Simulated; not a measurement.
# Angle-resolved view of the (111) face of fcc Ir (6-atom slab)

How far below the vacuum do the levels of the (111) face of fcc Ir (6-atom slab) lie, and where along the normal do they sit? Spin–orbit coupling is left out of the bands unless a step names it.

What experiments report for this system:
- Work function, clean Ir(111): 5.79 eV (monochromatic two-photon photoemission, low-energy cutoff; clean Ir(111) single-crystal surface). “Trapping Surface Electrons on Graphene Layers and Islands”, 2011, arxiv:1109.1948.
- Band energy, STS peak on bare Ir(111), attributed to Ir surface state, relative to Fermi level: -0.4 eV (STS; bare Ir(111) surface; STS peak only reminiscent of the Ir surface state, tentative assignment; not momentum resolved; bare Ir area on a borophene sample). “Unidirectional Nano-Modulated Binding and Electron Scattering in Epitaxial Borophene”, 2023, arxiv:2312.01719.
- Work function, clean Ir(111): 5.7 eV (clean metal surface, literature; Literature value; table row is inconsistent (5.70 minus 0.8 is not the listed 5.10), so a misprint is possible). Quoted in “Low-Energy Electron Reflectivity of Graphene on Copper and other Substrates”, 2013, arxiv:1303.2904.

Method: DFT, PBEsol, plane-wave PAW, default files, scalar-relativistic.

## (1) Set-up

The cell holds 6 atoms: 6 Ir. Cell: a = 2.709 Å, b = 2.709 Å, c = 24.060 Å, α = 90.0°, β = 90.0°, γ = 60.0°. It derives from Ir. How the cell was made: stoichiometric; both faces alike. Regions: L1, 1 atom (1 Ir); L2, 1 atom (1 Ir); L3, 1 atom (1 Ir); mid, 1 atom (1 Ir); rest, 2 atoms (2 Ir). Vacuum lies along c.

## (2) Relaxing the atoms

Levels and vacuum steps follow bond lengths, so the atoms are relaxed first. 2 atoms are held to stand for the bulk.

File input.yaml:

```yaml
crystal:
  lattice:
    - [2.7090675001, 0.0, 0.0]
    - [1.35453375, 2.3461212756, 0.0]
    - [0.0, 0.0, 24.0597217566]
  atoms:
    - { symbol: Ir, position: [0.0, 0.0, 0.729838937] }
    - { symbol: Ir, position: [0.333333333, 0.333333333, 0.637903362] }
    - { symbol: Ir, position: [0.666666667, 0.666666667, 0.545967787] }
    - { symbol: Ir, position: [0.0, 0.0, 0.454032213] }
    - { symbol: Ir, position: [0.333333333, 0.333333333, 0.362096638] }
    - { symbol: Ir, position: [0.666666667, 0.666666667, 0.270161063] }
kpoints:
  mp_grid: { grid: [12, 12, 1] }
scf:
  occupations: { method: fermi_dirac, width: 0.05 }
  n_extra_bands: 8
hamiltonian:
  xc: pbesol
  pseudopotentials: { kind: paw }
output:
  forces: true
  write_potential: true
  volumetric_format: []
relax:
  f_tol: 0.03
  max_steps: 45
  constraints: [{ sites: [2, 3] }]
```

The run is started by

```bash
dft run input.yaml --threads 4 --pin off --max-ram 8192MiB --backend cpu --events-out ev --progress --plain --runs-dir out
```

Numbers of over 12 decimals in the logs are rounded to 6 here.

What it wrote:

```text
scf.n_extra_bands = 8 over 51 filled bands (N_el = 102.0): the run solves 59 bands
Engine: dft, x86_64-unknown-linux-gnu
Pseudopotentials: kind: paw
Pseudopotential: Ir, paw, valence charge 17, recommended cutoff 420 eV (normal), Ir.paw
Functional definition: PBEsol
  exchange = pbesol_x
  correlation = pbesol_c
Crystal: 6 atoms, lattice volume = 152.919 Å³
Basis set: ecut = 420 eV, 3003 PW (Γ), exchange–correlation on 40×40×324 points (8 copies of the dense FFT grid, shifted against one another)
Bands: 59, of which v1, the nominal top of the filled ones, is band 51 counted from 1 (50 counted from 0)
Symmetry: 12 space group operations
Space group: P-3m1 (ITA 164), of the structure as read, at distance tolerance 5.3e-5 Å
k-points: 19 of 144
Non-local potential: Ir, projectors of the file, l = 0: 3, l = 1: 2, l = 2: 2, l = 3: 1
PAW form: soft (Blöchl's): semilocal exchange-correlation on the pseudo side does not see the compensation charge
PAW frozen core: Ir, regenerated for the run's functional, and the local potential with it (the file was generated under x = pbe(κ = 0.804, μ = 0.219515), c = pbe(β = 0.066725))
PAW one-centre angular grid: Ir, 590 points (default); XC on 64 Gauss nodes
Initial density: superposition of atomic densities (neutral atoms: chi_scale 0, normalization atom), corrected by the library's trained network
Initial wavefunctions: pseudopotential atomic-orbital guess
Functional: x = pbesol(κ = 0.804, μ = 0.123457), c = pbesol(β = 0.046)
SCF iter   1: F=—  HF=-70792.138302 eV  |F-HF|=—  |Δ(HF+E_count)|=         —  Δρ=1.12e-2  dr2=2.70e0  ethr=1.77e-3  ⟨swp⟩=7.8  Hψ=4811  notcnv=0
preconditioner: auto → LDOS  [metal: Δε(μ)=0.045 eV  Ē_g=5.644 eV  σ=0.050 eV  W_gap=0.22  n_scr=18 (ndim 8)  ℏωp=22.1 eV  f_vac=0.399  D(μ)=7.22/eV (n_scr^D=76)  β→1.0]
SCF iter   2: F=—  HF=-70792.108121 eV  |F-HF|=—  |Δ(HF+E_count)|=   3.02e-2  Δρ=4.74e-3  dr2=4.61e-2  ethr=1.77e-3  ⟨swp⟩=1.6  Hψ=1322  notcnv=0  defer=7
SCF iter   3: F=—  HF=-70792.100293 eV  |F-HF|=—  |Δ(HF+E_count)|=   7.83e-3  Δρ=2.70e-3  dr2=4.07e-2  ethr=4.52e-5  ⟨swp⟩=3.4  Hψ=2509  notcnv=0  defer=9
SCF iter   4: F=—  HF=-70792.096964 eV  |F-HF|=—  |Δ(HF+E_count)|=   3.33e-3  Δρ=1.06e-3  dr2=6.84e-3  ethr=3.99e-5  ⟨swp⟩=2.2  Hψ=1493  notcnv=0  defer=9
SCF iter   5: F=—  HF=-70792.096553 eV  |F-HF|=—  |Δ(HF+E_count)|=   4.10e-4  Δρ=2.10e-4  dr2=4.21e-4  ethr=6.70e-6  ⟨swp⟩=1.5  Hψ=1285  notcnv=0  defer=9
SCF iter   6: F=-70792.096563 eV  HF=-70792.096576 eV  |F-HF|=1.27e-5  |Δ(HF+E_count)|=   2.24e-5  Δρ=8.63e-5  dr2=1.75e-5  ethr=2.21e-8  ⟨swp⟩=12.8  Hψ=12215  notcnv=0
SCF 1 converged in 6 iterations: F = -70792.096563 eV  dr2 = 1.75e-5
  greatest PAW one-centre occupation: 1.000 electrons in one spin orbital (limit 2), on the Ir atom at site 3 (counted from 0), in its partial waves of l = 0
relax step   1: F+E_penalty+E_count = -70792.09656302 eV  Δ(F+E_penalty+E_count) = +0.000e0 eV  max|allowed force component| = 5.216e-1 eV/Å  Δτ_max = 0.0000 Å  (6 SCF iters, dr2 threshold 2.25e-5 eV, accepted)
Initial density: handed on by an earlier stage of this run
Initial wavefunctions: those handed on with the density
iter 1 solved again at ethr=1.22e-3 eV; its pass at ethr=3.10e-3 eV (dr2=1.25e0 eV) is discarded
SCF iter   1: F=—  HF=-70792.094961 eV  |F-HF|=—  |Δ(HF+E_count)|=         —  Δρ=1.17e-2  dr2=1.21e0  ethr=1.22e-3  ⟨swp⟩=1.5  Hψ=4106  notcnv=0  defer=2
preconditioner: auto → LDOS  [metal: Δε(μ)=0.021 eV  Ē_g=5.830 eV  σ=0.050 eV  W_gap=0.10  n_scr=18 (ndim 8)  ℏωp=22.1 eV  f_vac=0.414  D(μ)=5.36/eV (n_scr^D=18)  β→1.0]
SCF iter   2: F=—  HF=-70792.075163 eV  |F-HF|=—  |Δ(HF+E_count)|=   1.98e-2  Δρ=5.27e-3  dr2=9.22e-2  ethr=1.18e-3  ⟨swp⟩=2.0  Hψ=1743  notcnv=0  defer=2
SCF iter   3: F=—  HF=-70792.061668 eV  |F-HF|=—  |Δ(HF+E_count)|=   1.35e-2  Δρ=2.52e-3  dr2=3.37e-2  ethr=9.04e-5  ⟨swp⟩=3.0  Hψ=2397  notcnv=0  defer=8
SCF iter   4: F=—  HF=-70792.054085 eV  |F-HF|=—  |Δ(HF+E_count)|=   7.58e-3  Δρ=4.97e-4  dr2=9.46e-4  ethr=3.30e-5  ⟨swp⟩=2.3  Hψ=1876  notcnv=0  defer=8
SCF iter   5: F=—  HF=-70792.054045 eV  |F-HF|=—  |Δ(HF+E_count)|=   4.03e-5  Δρ=2.18e-4  dr2=1.27e-4  ethr=9.27e-7  ⟨swp⟩=3.1  Hψ=2183  notcnv=0  defer=8
SCF iter   6: F=-70792.054047 eV  HF=-70792.054045 eV  |F-HF|=1.92e-6  |Δ(HF+E_count)|=   6.21e-7  Δρ=6.02e-5  dr2=7.88e-6  ethr=1.67e-8  ⟨swp⟩=12.8  Hψ=11872  notcnv=0
SCF 2 converged in 6 iterations: F = -70792.054047 eV  dr2 = 7.88e-6
  greatest PAW one-centre occupation: 1.000 electrons in one spin orbital (limit 2), on the Ir atom at site 4 (counted from 0), in its partial waves of l = 0
relax step   2: F+E_penalty+E_count = -70792.05404714 eV  Δ(F+E_penalty+E_count) = +4.252e-2 eV  max|allowed force component| = 9.318e-1 eV/Å  Δτ_max = 0.1500 Å  (6 SCF iters, dr2 threshold 1.70e-5 eV, rejected (line search))
iter 1 solved again at ethr=4.56e-4 eV; its pass at ethr=3.10e-3 eV (dr2=4.65e-1 eV) is discarded
SCF iter   1: F=—  HF=-70792.139459 eV  |F-HF|=—  |Δ(HF+E_count)|=         —  Δρ=7.17e-3  dr2=4.87e-1  ethr=4.56e-4  ⟨swp⟩=2.0  Hψ=3925  notcnv=0  defer=5
preconditioner: auto → LDOS  [metal: Δε(μ)=0.022 eV  Ē_g=5.698 eV  σ=0.050 eV  W_gap=0.11  n_scr=18 (ndim 8)  ℏωp=22.1 eV  f_vac=0.405  D(μ)=6.56/eV (n_scr^D=50)  β→1.0]
SCF iter   2: F=—  HF=-70792.129846 eV  |F-HF|=—  |Δ(HF+E_count)|=   9.61e-3  Δρ=2.65e-3  dr2=2.49e-2  ethr=4.56e-4  ⟨swp⟩=2.0  Hψ=1556  notcnv=0  defer=5
SCF iter   3: F=—  HF=-70792.128478 eV  |F-HF|=—  |Δ(HF+E_count)|=   1.37e-3  Δρ=1.97e-3  dr2=2.11e-2  ethr=2.44e-5  ⟨swp⟩=2.8  Hψ=2452  notcnv=0  defer=7
SCF iter   4: F=—  HF=-70792.124443 eV  |F-HF|=—  |Δ(HF+E_count)|=   4.04e-3  Δρ=7.72e-4  dr2=2.46e-3  ethr=2.07e-5  ⟨swp⟩=2.0  Hψ=1614  notcnv=0  defer=7
SCF iter   5: F=—  HF=-70792.123907 eV  |F-HF|=—  |Δ(HF+E_count)|=   5.36e-4  Δρ=1.82e-4  dr2=1.65e-4  ethr=2.41e-6  ⟨swp⟩=2.2  Hψ=1778  notcnv=0  defer=7
SCF iter   6: F=—  HF=-70792.123886 eV  |F-HF|=—  |Δ(HF+E_count)|=   2.04e-5  Δρ=4.00e-5  dr2=6.39e-6  ethr=1.62e-7  ⟨swp⟩=3.0  Hψ=2196  notcnv=0  defer=7
SCF iter   7: F=—  HF=-70792.123896 eV  |F-HF|=—  |Δ(HF+E_count)|=   9.63e-6  Δρ=1.44e-5  dr2=2.37e-7  ethr=6.27e-9  ⟨swp⟩=2.2  Hψ=1802  notcnv=0  defer=8
SCF iter   8: F=-70792.123896 eV  HF=-70792.123896 eV  |F-HF|=1.91e-8  |Δ(HF+E_count)|=   4.26e-7  Δρ=3.76e-6  dr2=3.83e-8  ethr=9.80e-11  ⟨swp⟩=12.1  Hψ=9565  notcnv=0
SCF 3 converged in 8 iterations: F = -70792.123896 eV  dr2 = 3.83e-8
relax step   3: F+E_penalty+E_count = -70792.12389636 eV  Δ(F+E_penalty+E_count) = -2.733e-2 eV  max|allowed force component| = 6.571e-2 eV/Å  Δτ_max = 0.0626 Å  (8 SCF iters, accepted)
SCF iter   1: F=—  HF=-70792.124358 eV  |F-HF|=—  |Δ(HF+E_count)|=         —  Δρ=4.81e-4  dr2=2.26e-3  ethr=1.77e-5  ⟨swp⟩=2.2  Hψ=2021  notcnv=0  defer=8
preconditioner: auto → LDOS  [metal: Δε(μ)=0.036 eV  Ē_g=5.696 eV  σ=0.050 eV  W_gap=0.18  n_scr=18 (ndim 8)  ℏωp=22.1 eV  f_vac=0.405  D(μ)=6.18/eV (n_scr^D=38)  β→1.0]
SCF iter   2: F=—  HF=-70792.124315 eV  |F-HF|=—  |Δ(HF+E_count)|=   4.29e-5  Δρ=2.39e-4  dr2=2.14e-4  ethr=2.21e-6  ⟨swp⟩=2.0  Hψ=1715  notcnv=0  defer=8
SCF iter   3: F=—  HF=-70792.124262 eV  |F-HF|=—  |Δ(HF+E_count)|=   5.36e-5  Δρ=9.12e-5  dr2=4.87e-5  ethr=2.10e-7  ⟨swp⟩=3.0  Hψ=2151  notcnv=0  defer=8
SCF iter   4: F=—  HF=-70792.124266 eV  |F-HF|=—  |Δ(HF+E_count)|=   3.90e-6  Δρ=2.32e-5  dr2=1.72e-6  ethr=4.77e-8  ⟨swp⟩=2.1  Hψ=1675  notcnv=0  defer=8
SCF iter   5: F=—  HF=-70792.124266 eV  |F-HF|=—  |Δ(HF+E_count)|=   2.31e-7  Δρ=1.02e-5  dr2=2.35e-7  ethr=1.69e-9  ⟨swp⟩=3.0  Hψ=2291  notcnv=0  defer=8
SCF iter   6: F=-70792.124266 eV  HF=-70792.124266 eV  |F-HF|=3.69e-8  |Δ(HF+E_count)|=   1.79e-7  Δρ=2.83e-6  dr2=1.74e-8  ethr=9.80e-11  ⟨swp⟩=11.8  Hψ=9200  notcnv=0
SCF 4 converged in 6 iterations: F = -70792.124266 eV  dr2 = 1.74e-8
relax step   4: F+E_penalty+E_count = -70792.12426596 eV  Δ(F+E_penalty+E_count) = -3.696e-4 eV  max|allowed force component| = 2.325e-3 eV/Å  Δτ_max = 0.0055 Å  (6 SCF iters, accepted)
NSCF: frozen V_eff on 19 k-points
the band table was solved once a step of the walk had ended and its energy, with any forces and stress, was formed, with the checks that follow a solve (4805 applications of the Hamiltonian). They found nothing against the state; the energy, forces and stress were not computed again (output.eigenvalues in the input reference)
WARN: The output density's exchange-correlation potential varies sharply where the density is thin. Do not read a vacuum level from v_tot or v_xc, or from such a field of the output density. On a cell that repeats whose density bears no net charge and no dipole along the vacuum's axis use v_es (v_loc + v_h of the components); under efield.dipole_correction with no amplitude use v_es + v_field, which holds any externa [...]
SCF converged after 6 iterations
Free energy (F): -70792.124266 eV
Harris-Foulkes:  -70792.124266 eV  (|F-HF|=3.69e-8)
Internal energy: -70792.073894 eV  (E = F + TS)
E sigma→0 (E₀):  -70792.099080 eV
Entropy (-TS):   -0.050372 eV (-8.395 meV/atom)
Fermi energy:    11.703754 eV
--- Per-component energies (eV) ---
  E_band       = -1916.343871
  E_kinetic    = 3734.721517
  E_local      = -130727.815807  (includes V_loc(G=0)·N_el)
  E_nonlocal   = 456.218116
  E_hartree    = 63910.917420
  E_xc         = -1595.985179
  E_vxc        = -1794.139322  (∫ρ·V_xc dr)
  E_paw        = -54532.369950  (= ΣΔE_a)
  E_vpaw       = -1407.156964  (= ΣTr[D̂ρ^β])
  E_aug_tail   = 0.000318  (compensation charges beyond the density's cutoff)
  E_ewald      = 47960.647963
  E_core_change = 1.591709  (= ΣΔE_core)
  E_smearing   = -0.050372  (= −TS)
  E_closure    = -0.000000  (closes the sum)
  Σ components = -70792.124266   (vs F -70792.124266, Δ=0.00e0)
--- Forces (eV/Å), atoms counted from 1 ---
  atom   1  Ir    -0.00000000     0.00000000     0.00066509
  atom   2  Ir    -0.00000000     0.00000000    -0.00232491
  atom   3  Ir     0.00000000    -0.00000000     0.08507287
  atom   4  Ir    -0.00000000     0.00000000    -0.08507287
  atom   5  Ir     0.00000000    -0.00000000     0.00232491
  atom   6  Ir     0.00000000    -0.00000000    -0.00066509
  max |Σ_I F_I| component: 8.67e-18 eV/Å
--- Band table (eV; the first three rows and the last of 19) ---
  k-point 0: bands = [... 47 lower, 10.4860, 10.4860, 10.4960, 10.4960, 10.7805, 10.7805, 11.3285, 11.4589, ... 4 higher]
  k-point 1: bands = [... 47 lower, 10.0731, 10.1306, 10.4118, 10.5584, 10.6743, 10.6974, 10.8673, 11.1682, ... 4 higher]
  k-point 2: bands = [... 47 lower, 9.4566, 9.7073, 9.9671, 10.1384, 10.5000, 10.7226, 10.9661, 11.5235, ... 4 higher]
  k-point 18: bands = [... 47 lower, 10.4355, 11.7237, 11.7237, 12.0196, 12.2232, 12.2232, 12.3117, 16.9878, ... 4 higher]
--- Relaxed structure (4 steps of the walk, 3 accepted, 0 SCFs on fresh bases) ---
  F+E_penalty+E_count = -70792.12426596 eV   max|allowed force component| = 2.325e-3 eV/Å
  atoms:
    - { symbol: Ir, position: [7.796165975674105e-19, 0, 0.727467] }
    - { symbol: Ir, position: [0.333333, 0.333333, 0.637555] }
    - { symbol: Ir, position: [0.666667, 0.666667, 0.545968] }
    - { symbol: Ir, position: [0.0, 0.0, 0.454032] }
    - { symbol: Ir, position: [0.333333, 0.333333, 0.362445] }
    - { symbol: Ir, position: [0.666667, 0.666667, 0.272533] }
```

Run time: 8.8 s. Hardware: 4 threads of Intel Xeon at 2.80GHz (Skylake/Cascade Lake), shared host; peak memory 0.6 GiB; 30 s of CPU time.

The steps of the relaxation:

```
step  energy less that of the first step (eV)  largest force component (eV/Å)
   1                                   0.0000                          0.5216
   2                                   0.0425                          0.9318
   3                                  -0.0273                          0.0657
   4                                  -0.0277                          0.0023
```

Relaxation step 2 was tried and not accepted.

The run keeps the 12 symmetry operations that it works with, so distortions that break them were not tested.

The atoms that moved most (Å):

```
atom     dx     dy      dz  length
 Ir1  0.000  0.000  -0.057   0.057
 Ir6  0.000  0.000   0.057   0.057
 Ir2  0.000  0.000  -0.008   0.008
 Ir5  0.000  0.000   0.008   0.008
```

Numbers from this step:

```yaml
free_energy: -70792.1243 eV
energy_at_zero_smearing: -70792.0991 eV
smearing_term_ts: 0.05037 eV
fermi_energy: 11.70 eV
symmetry_operations: 12
work_function_upper_face: 5.624 eV
work_function_lower_face: 5.624 eV
```

The relaxation ends 4.6 meV an atom lower, with a largest force component of 0.0023 eV/Å on the free atoms.

## (3) Bands by layer

This is the main run. States are solved along the surface zone's path and weighed by where they lie along the normal, since photoemission sees the top layers.

File input.yaml:

```yaml
crystal:
  lattice:
    - [2.7090675001, 0.0, 0.0]
    - [1.35453375, 2.3461212756, 0.0]
    - [0.0, 0.0, 24.0597217566]
  atoms:
    - { symbol: Ir, position: [0.0, 0.0, 0.7274669007] }
    - { symbol: Ir, position: [0.3333333333, 0.3333333333, 0.6375549429] }
    - { symbol: Ir, position: [0.6666666667, 0.6666666667, 0.545967787] }
    - { symbol: Ir, position: [0.0, 0.0, 0.454032213] }
    - { symbol: Ir, position: [0.3333333333, 0.3333333333, 0.3624450571] }
    - { symbol: Ir, position: [0.6666666667, 0.6666666667, 0.2725330993] }
kpoints:
  mp_grid: { grid: [18, 18, 1] }
scf:
  occupations: { method: fermi_dirac, width: 0.05 }
  n_extra_bands: 8
hamiltonian:
  xc: pbesol
  pseudopotentials: { kind: paw }
output:
  forces: true
  write_potential: true
  volumetric_format: []
  dos:
    projected: true
    de: 0.05
    e_range: [-30, 12]
    method: { smearing: { sigma: 0.15, scheme: gaussian } }
  eigenstates:
    kpoints:
      - [-0.33333333, 0.33333333, 0.0]
      - [-0.36666667, 0.31666667, 0.0]
      - [-0.4, 0.3, 0.0]
      - [-0.43333333, 0.28333333, 0.0]
      - [-0.46666667, 0.26666667, 0.0]
      - [0.5, 0.25, 0.0]
      # [... 40 more points ...]
      - [-0.36666667, 0.26666667, 0.0]
      - [-0.35, 0.3, 0.0]
    e_range: [-8.0, 4.0]
    unfold:
      supercell_matrix: [[1, 0, 0], [0, 1, 0], [0, 0, 1]]
      layers:
        axis: 3
        edges: [0.10628, 0.408238, 0.408338, 0.591661, 0.591761, 0.89372]
```

What it wrote:

```text
[...]
Crystal: 6 atoms, lattice volume = 152.919 Å³
Basis set: ecut = 420 eV, 3003 PW (Γ), exchange–correlation on 40×40×324 points (8 copies of the dense FFT grid, shifted against one another)
Bands: 59, of which v1, the nominal top of the filled ones, is band 51 counted from 1 (50 counted from 0)
Symmetry: 12 space group operations
[...]
k-points: 37 of 324
[...]
SCF iter   1: F=—  HF=-70792.149525 eV  |F-HF|=—  |Δ(HF+E_count)|=         —  Δρ=1.11e-2  dr2=2.64e0  ethr=1.77e-3  ⟨swp⟩=8.1  Hψ=9554  notcnv=0  defer=4
[...]
SCF iter   9: F=-70792.103624 eV  HF=-70792.103624 eV  |F-HF|=2.19e-8  |Δ(HF+E_count)|=   9.55e-8  Δρ=2.45e-6  dr2=1.52e-8  ethr=9.80e-11  ⟨swp⟩=11.1  Hψ=16924  notcnv=0
SCF 1 converged in 9 iterations: F = -70792.103624 eV  dr2 = 1.52e-8
[...]
NSCF: frozen V_eff on 48 k-points
[...]
SCF converged after 9 iterations
Free energy (F): -70792.103624 eV
[...]
Internal energy: -70792.053185 eV  (E = F + TS)
E sigma→0 (E₀):  -70792.078404 eV
Entropy (-TS):   -0.050439 eV (-8.406 meV/atom)
Fermi energy:    11.721708 eV
[...]
--- Forces (eV/Å), atoms counted from 1 ---
  atom   1  Ir    -0.00000000     0.00000000    -0.00221647
  atom   2  Ir    -0.00000000     0.00000000     0.00041989
  atom   3  Ir     0.00000000    -0.00000000     0.11562315
  atom   4  Ir    -0.00000000     0.00000000    -0.11562315
  atom   5  Ir     0.00000000    -0.00000000    -0.00041989
  atom   6  Ir     0.00000000    -0.00000000     0.00221647
  max |Σ_I F_I| component: 1.36e-17 eV/Å
--- Band table (eV; the first three rows and the last of 37) ---
  k-point 0: bands = [... 47 lower, 10.4755, 10.4755, 10.4823, 10.4823, 10.7809, 10.7809, 11.3359, 11.4564, ... 4 higher]
  k-point 1: bands = [... 47 lower, 10.2227, 10.2450, 10.5323, 10.5750, 10.8008, 10.8192, 10.9525, 11.1806, ... 4 higher]
  k-point 2: bands = [... 47 lower, 9.8820, 10.0124, 10.1747, 10.4282, 10.5176, 10.6411, 10.8991, 11.3163, ... 4 higher]
  k-point 36: bands = [... 47 lower, 10.4393, 11.7257, 11.7257, 12.0138, 12.2071, 12.2071, 12.3053, 16.9759, ... 4 higher]
```

It took 10 s on 4 threads; peak memory 0.72 GiB.

This step gave:

| Item | Value |
| --- | --- |
| free energy | -70792.1036 eV |
| energy at zero smearing | -70792.0784 eV |
| smearing term TS | 0.05044 eV |
| Fermi energy | 11.72 eV |
| zero of energy | Fermi level |
| share of occupied states in no projected shell | 0.0221 of the occupied states in the window |
| DOS at the Fermi level | 6.309 states/eV/cell |
| work function, upper face | 5.613 eV |
| work function, lower face | 5.613 eV |

A(k,E), total over k along the path and E. Zero: Fermi level.

Values in eV⁻¹, 12 rows by 16 columns, each cell a mean:
```
3.6 1.6 1.6 4.5 2.5 2.7 3.4 2.6 2.4 2.2 5.1 4.4 3.6 3.2 3.8 4.1
1.2 2.0 2.5 3.0 3.4 3.6 4.7 4.4 2.8 3.8 4.7 2.6 1.6 2.8 2.3 1.1
3.2 3.3 3.1 3.8 3.4 5.0 5.8 5.7 4.1 4.2 3.4 2.5 2.1 2.0 2.4 3.2
3.5 3.2 3.0 3.7 5.7 3.1 1.4 2.0 4.3 4.4 3.1 2.3 2.2 2.5 3.1 3.2
2.6 2.6 3.0 4.1 4.9 4.1 3.1 3.7 5.1 5.3 3.3 2.3 2.1 2.1 2.8 2.9
3.6 3.9 2.9 2.3 5.8 8.7 8.2 8.5 8.0 5.7 4.7 3.5 3.1 3.2 3.8 3.5
4.2 3.2 4.3 4.8 3.8 6.4 9.9 8.3 4.4 3.5 3.8 3.9 3.4 3.4 2.8 4.1
2.3 3.9 4.3 3.9 4.4 3.8 1.9 2.8 4.5 3.4 2.4 1.8 2.0 2.3 2.5 2.3
6.0 5.3 4.6 4.4 3.1 0.7 0.4 0.5 1.6 2.7 1.7 1.3 1.1 1.7 4.1 5.8
5.4 4.2 3.8 4.1 1.1 0.3 0.2 0.2 0.4 2.2 2.8 1.7 1.4 2.4 4.1 5.6
2.7 3.9 3.4 1.8 2.4 0.4 0.2 0.2 1.3 2.8 3.2 3.7 3.7 3.8 4.1 2.7
0.4 0.6 1.9 1.5 1.6 2.2 0.6 1.3 2.4 1.6 2.6 3.8 4.0 4.0 1.8 0.4
```
Columns: k along the path (Å⁻¹) from 0 to 3.66; rows upwards: E (eV) from -7.7 to 0.353.

(Continued in part 2 of 3.)

[Logs are printed without paths, hosts, clocks, repeated set-up lines and the standing remarks that a program may print on its own settings, such as how far it seeks lower states.]

[Hosts, paths, dates, database ids (printed as entryN), source tags and the programs' standing remarks are cut or masked in the printed files.]

[Maps of the electrostatic potential energy from the program leave out the sawtooth potential of an applied field or a dipole correction, so their vacuum need not be flat; work functions include it.]
